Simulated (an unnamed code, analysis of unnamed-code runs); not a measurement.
## V_Br (site 1) in monolayer MoBr2O2: energy, spin and levels

Question: what does V_Br (site 1) cost in monolayer MoBr2O2, which spin state does it take, and where do its states lie against the vacuum level? Model: a cell of 60 host atoms with 1 Br taken out, with vacuum above and below.

Program: the unnamed code. Level of theory: plane-wave PAW DFT, PBE; supercells relaxed in a periodic cell with vacuum, the primitive cell and the final single points with the Coulomb interaction cut along the normal. Results are calculated unless marked as measured.

Report form: the programs' logs are mostly left out.

## 1. Set-up

The cell holds 59 atoms: 12 Mo, 23 Br and 24 O. Cell: a = 15.530 Å, b = 11.973 Å, c = 37.000 Å, α = 90.0°, β = 90.0°, γ = 90.0°. It derives from MoBr2O2 (MoBr2O2 monolayer (from Cc)), repeated 2×3×1. Vacuum lies along c. Nearest the centre at fractional (0.500, 0.666, 0.565): Mo51 at 2.47 Å, O28 at 3.02 Å, O46 at 3.08 Å, O59 at 3.19 Å, O56 at 3.20 Å, Br25 at 3.89 Å, Br55 at 3.89 Å, Br5 at 3.99 Å.

Coordinates:

```xyz
59
Lattice="15.5301 0.0000 0.0000 0.0000 11.9729 0.0000 0.0000 0.0000 37.0000" Properties=species:S:1:pos:R:3
Mo    4.2194    3.8346   18.5000
Mo    0.3369    0.3629   18.5000
Br    0.0027   -0.0089   16.0833
Br    3.8852    0.2154   16.0833
Br    7.7677    3.9821   20.9167
Br    3.8852    0.2154   20.9167
O     0.1869    2.0857   18.5000
O     4.0695    2.1118   18.5000
O     5.9582    0.0632   18.5000
O     2.0757    0.1433   18.5000
Mo    4.2194    7.8256   18.5000
Mo    0.3369    4.3539   18.5000
Br    0.0027    3.9821   16.0833
Br    3.8852    4.2064   16.0833
Br    3.8852    4.2064   20.9167
O     0.1869    6.0767   18.5000
O     4.0695    6.1028   18.5000
O     5.9582    4.0542   18.5000
O     2.0757    4.1343   18.5000
Mo    4.2194   11.8165   18.5000
Mo    0.3369    8.3449   18.5000
Br    0.0027    7.9731   16.0833
Br    3.8852    8.1974   16.0833
Br    7.7677   11.9640   20.9167
Br    3.8852    8.1974   20.9167
O     0.1869   10.0677   18.5000
O     4.0695   10.0937   18.5000
O     5.9582    8.0452   18.5000
O     2.0757    8.1253   18.5000
Mo   11.9845    3.8346   18.5000
Mo    8.1020    0.3629   18.5000
Br    7.7678   -0.0089   16.0833
Br   11.6503    0.2154   16.0833
Br   15.5328    3.9821   20.9167
Br   11.6503    0.2154   20.9167
O     7.9520    2.0857   18.5000
O    11.8345    2.1118   18.5000
O    13.7232    0.0632   18.5000
O     9.8407    0.1433   18.5000
Mo   11.9845    7.8256   18.5000
Mo    8.1020    4.3539   18.5000
Br    7.7678    3.9821   16.0833
Br   11.6503    4.2064   16.0833
Br   15.5328    7.9731   20.9167
Br   11.6503    4.2064   20.9167
O     7.9520    6.0767   18.5000
O    11.8345    6.1028   18.5000
O    13.7232    4.0542   18.5000
O     9.8407    4.1343   18.5000
Mo   11.9845   11.8165   18.5000
Mo    8.1020    8.3449   18.5000
Br    7.7678    7.9731   16.0833
Br   11.6503    8.1974   16.0833
Br   15.5328   11.9640   20.9167
Br   11.6503    8.1974   20.9167
O     7.9520   10.0677   18.5000
O    11.8345   10.0937   18.5000
O    13.7232    8.0452   18.5000
O     9.8407    8.1253   18.5000
```

The cell's shortest repeat is 12.0 Å.

## 2. The perfect sheet

One layer is cut from the bulk crystal and relaxed, atoms and in-plane cell, with the Coulomb interaction cut along the normal so that the layer doesn't feel its images.

Contents of cell/input.yaml:

```yaml
crystal:
  lattice:
    - [7.703369, 0.0, 0.0]
    - [0.0, 3.928127, 0.0]
    - [0.0, 0.0, 28.811286]
  atoms:
    - { symbol: Mo, position: [0.544186, 0.960654, 0.499961] }
    - { symbol: Mo, position: [0.044186, 0.0910917, 0.499961] }
    - { symbol: Br, position: [0.0, 0.0, 0.4165034] }
    - { symbol: Br, position: [0.5, 0.0517458, 0.4165034] }
    - { symbol: Br, position: [0.9999931, 0.9993694, 0.5834966] }
    - { symbol: Br, position: [0.4999931, 0.0523764, 0.5834966] }
    - { symbol: O, position: [0.023678, 0.5264631, 0.4999965] }
    - { symbol: O, position: [0.523678, 0.5252827, 0.4999965] }
    - { symbol: O, position: [0.767608, 0.0149476, 0.4999903] }
    - { symbol: O, position: [0.267608, 0.0367982, 0.4999903] }
  periodic: [true, true, false]
basis:
  ecutwfc: 420
  xc_grid: 2
hamiltonian:
  xc: pbe
kpoints:
  mp_grid: { grid: [5, 8, 1] }
scf:
  occupations: { method: fermi_dirac, width: 0.02 }
  max_iter: 60
relax:
  f_tol: 0.005
  max_steps: 60
  cell: {}
output:
  forces: true
checkpoint:
  write: "../cell.run"
  compress: false
  write_wavefunctions: false
  write_every: 100000
```

Started as:

```console
$ dft run input.yaml --threads 4 --pin off --max-ram 10362MiB --backend cpu --events-out ev --progress --plain --runs-dir out
```

The job ended after 3.8 min (4 threads of Arm Neoverse V1, shared host; peak memory 1.8 GiB).

The in-plane vectors went from 7.703 and 3.928 Å, as in the bulk, to 7.765 and 3.991 Å; the layer is 4.83 Å thick between its outer atoms.

## 3. Does the sheet stay flat and symmetric?

The defect-free supercell is relaxed from atoms displaced by 0.08 Å at random. A buckling or a charge-density wave of the sheet itself would otherwise be counted to the defect.

Contents of pristine.relax/input.yaml:

```yaml
crystal:
  lattice:
    - [15.5301086082, 0.0, 0.0]
    - [0.0, 11.9729442466, 0.0]
    - [0.0, 0.0, 17.0]
  atoms:
    - { symbol: Mo, position: [0.2716938307, 0.3202703366, 0.5000000486] }
    - { symbol: Mo, position: [0.0216938307, 0.0303115901, 0.5000000486] }
    - { symbol: Br, position: [0.0001739256, -0.0007430495, 0.3578387136] }
    - { symbol: Br, position: [0.2501739256, 0.0179916428, 0.3578387136] }
[... 50 atom lines left out ...]
    - { symbol: Br, position: [1.0001733641, 0.9992567334, 0.6421612864] }
    - { symbol: Br, position: [0.7501733641, 0.6846585266, 0.6421612864] }
    - { symbol: O, position: [0.5120377106, 0.8408687825, 0.5000003486] }
    - { symbol: O, position: [0.7620377106, 0.8430464775, 0.5000003486] }
    - { symbol: O, position: [0.883653719, 0.6719454952, 0.4999999182] }
    - { symbol: O, position: [0.633653719, 0.6786364315, 0.4999999182] }
basis:
  ecutwfc: 420
  xc_grid: 2
hamiltonian:
  xc: pbe
kpoints:
  mp_grid: { grid: [1, 1, 1] }
scf:
  occupations: { method: fermi_dirac, width: 0.01 }
  max_iter: 60
output:
  forces: true
relax:
  f_tol: 0.015
  max_steps: 100
  random_displacement: { amplitude: 0.08, seed: 5085 }
```

Run time: 1.9 min. Hardware: 4 threads; peak memory 2.9 GiB.

At the zone centre alone the symmetric supercell lies within 2 meV an atom of the primitive cell's dense mesh.

It ends 0.020 eV below the symmetric cell, so the symmetric sheet is kept as the host.

## 4. Band edges against the vacuum level

With the interaction cut along the normal, the potential far from the sheet is the zero of energy, so band edges and defect states of different cells share one scale, as long as a cell has no dipole along the normal.

Contents of host/input.yaml:

```yaml
crystal:
  lattice:
    - [7.7650543041, 0.0, 0.0]
    - [0.0, 3.9909814155, 0.0]
    - [0.0, 0.0, 37.0]
  atoms:
    - { symbol: Mo, position: [0.5433876613, 0.9608110097, 0.5000000223] }
    - { symbol: Mo, position: [0.0433876613, 0.0909347703, 0.5000000223] }
    - { symbol: Br, position: [0.0003478512, -0.0022291485, 0.4346826522] }
    - { symbol: Br, position: [0.5003478512, 0.0539749285, 0.4346826522] }
    - { symbol: Br, position: [1.0003467282, 0.9977702002, 0.5653173478] }
    - { symbol: Br, position: [0.5003467282, 0.0539755798, 0.5653173478] }
    - { symbol: O, position: [0.0240754211, 0.5226063476, 0.5000001601] }
    - { symbol: O, position: [0.5240754211, 0.5291394324, 0.5000001601] }
    - { symbol: O, position: [0.7673074381, 0.0158364855, 0.4999999624] }
    - { symbol: O, position: [0.2673074381, 0.0359092945, 0.4999999624] }
  periodic: [true, true, false]
basis:
  ecutwfc: 420
  xc_grid: 2
hamiltonian:
  xc: pbe
kpoints:
  mp_grid: { grid: [2, 3, 1] }
  band_path: { path: [VBM, CBM], npoints: 1 }
scf:
  occupations: { method: fixed }
  max_iter: 60
output:
  forces: true
  eigenvalues: true
  write_potential: true
  volumetric_format: npy
```

It took 55 s on 4 threads; peak memory 1.8 GiB.

The band edges were searched for over the zone, on the density of this mesh. The valence top lies 6.97 eV and the conduction bottom 5.52 eV below the vacuum level: a gap of 1.45 eV.

## 5. Relaxing the neutral defect

Atoms start from random displacements, so no symmetry is imposed. The relaxation runs in a plain periodic cell, 19 Å high against 37 Å with the cut-off, with 14 Å between the perfect sheet and its image; that is cheaper, but a defect with a dipole feels the field of its images there. The electron count is odd, and the moment is held at 1 μB.

Contents of q0_M1.relax/input.yaml:

```yaml
crystal:
  lattice:
    - [15.53010861, 0.0, 0.0]
    - [0.0, 11.97294425, 0.0]
    - [0.0, 0.0, 19.0]
  atoms:
    - { symbol: Mo, position: [0.27169383, 0.32027034, 0.50000004] }
    - { symbol: Mo, position: [0.02169383, 0.03031159, 0.50000004] }
    - { symbol: Br, position: [0.00017393, -0.00074305, 0.37280306] }
    - { symbol: Br, position: [0.25017393, 0.01799164, 0.37280306] }
    - { symbol: Br, position: [0.50017336, 0.33259007, 0.62719694] }
    - { symbol: Br, position: [0.25017336, 0.01799186, 0.62719694] }
    - { symbol: O, position: [0.01203771, 0.17420212, 0.50000031] }
    - { symbol: O, position: [0.26203771, 0.17637981, 0.50000031] }
[... 47 atom lines left out ...]
    - { symbol: O, position: [0.51203771, 0.84086878, 0.50000031] }
    - { symbol: O, position: [0.76203771, 0.84304648, 0.50000031] }
    - { symbol: O, position: [0.88365372, 0.6719455, 0.49999993] }
    - { symbol: O, position: [0.63365372, 0.67863643, 0.49999993] }
basis:
  ecutwfc: 420
  xc_grid: 2
hamiltonian:
  xc: pbe
kpoints:
  mp_grid: { grid: [1, 1, 1] }
magnetization:
  spin_polarized: true
  initial_magnetization: 1
  spin_locking: { lock_magnetization: hard }
scf:
  occupations: { method: fixed }
  max_iter: 60
output:
  forces: true
relax:
  f_tol: 0.03
  max_steps: 80
  random_displacement: { amplitude: 0.03, seed: 5035 }
```

The job ended after 21 min (4 threads; peak memory 5 GiB).

In the next tables energies count from the displaced start, and moves from the positions in the input.

The steps of the relaxation:

```
step  energy less that of the first step (eV)  largest force component (eV/Å)
   1                                   0.0000                          2.7813
   2                                  -0.7206                          1.3892
   3                                  -0.9318                          0.8183
   4                                  -0.9669                          0.5078
   5                                  -1.0073                          0.2716
   6                                  -1.0198                          0.1255
   7                                  -0.9703                          0.5474
   8                                  -1.0374                          0.0464
   9                                  -1.0396                          0.2927
  10                                  -1.0460                          0.0781
  11                                  -1.0533                          0.1106
  12                                  -1.0513                          0.5080
  13                                  -1.0595                          0.0924
  14                                  -1.0602                          0.0937
  15                                  -1.0589                          0.0707
  16                                  -1.0630                          0.0257
```

Relaxation steps 7, 12, 15 were tried and not accepted.

The atoms that moved most (Å, from the sites as typed, ahead of the random displacement, the mean shift of all atoms taken out):

| atom | dx | dy | dz | length |
| --- | --- | --- | --- | --- |
| Mo51 | -0.249 | 0.088 | -0.535 | 0.597 |
| Br52 | 0.186 | 0.153 | -0.491 | 0.547 |
| O59 | -0.464 | -0.104 | 0.178 | 0.508 |
| Br25 | 0.387 | 0.091 | 0.159 | 0.428 |
| O46 | -0.125 | -0.069 | -0.399 | 0.423 |
| O56 | -0.128 | 0.100 | -0.391 | 0.423 |
| Br23 | 0.272 | -0.002 | 0.083 | 0.284 |
| Br42 | 0.010 | -0.204 | -0.179 | 0.272 |

The atoms nearest to the centre after the run:

```csv
atom,distance (Å)
O59,2.755
O28,2.798
Mo51,2.988
O46,3.434
Br25,3.517
O56,3.563
Br55,3.740
Br5,3.844
Br24,3.854
```

With the common shift of the atoms taken out, the largest displacement is 0.60 Å, and the sheet with its defect is 0.65 Å thicker than the perfect one.

(Continued in part 2 of 2.)

[Logs are printed without paths, hosts, clocks, repeated set-up lines and the standing remarks that a program may print on its own settings, such as how far it seeks lower states.]

[Hosts, paths, dates, database ids (printed as entryN), source tags and the programs' standing remarks are cut or masked in the printed files.]

[Maps of the electrostatic potential energy from the unnamed code leave out the sawtooth potential of an applied field or a dipole correction, so their vacuum need not be flat.]
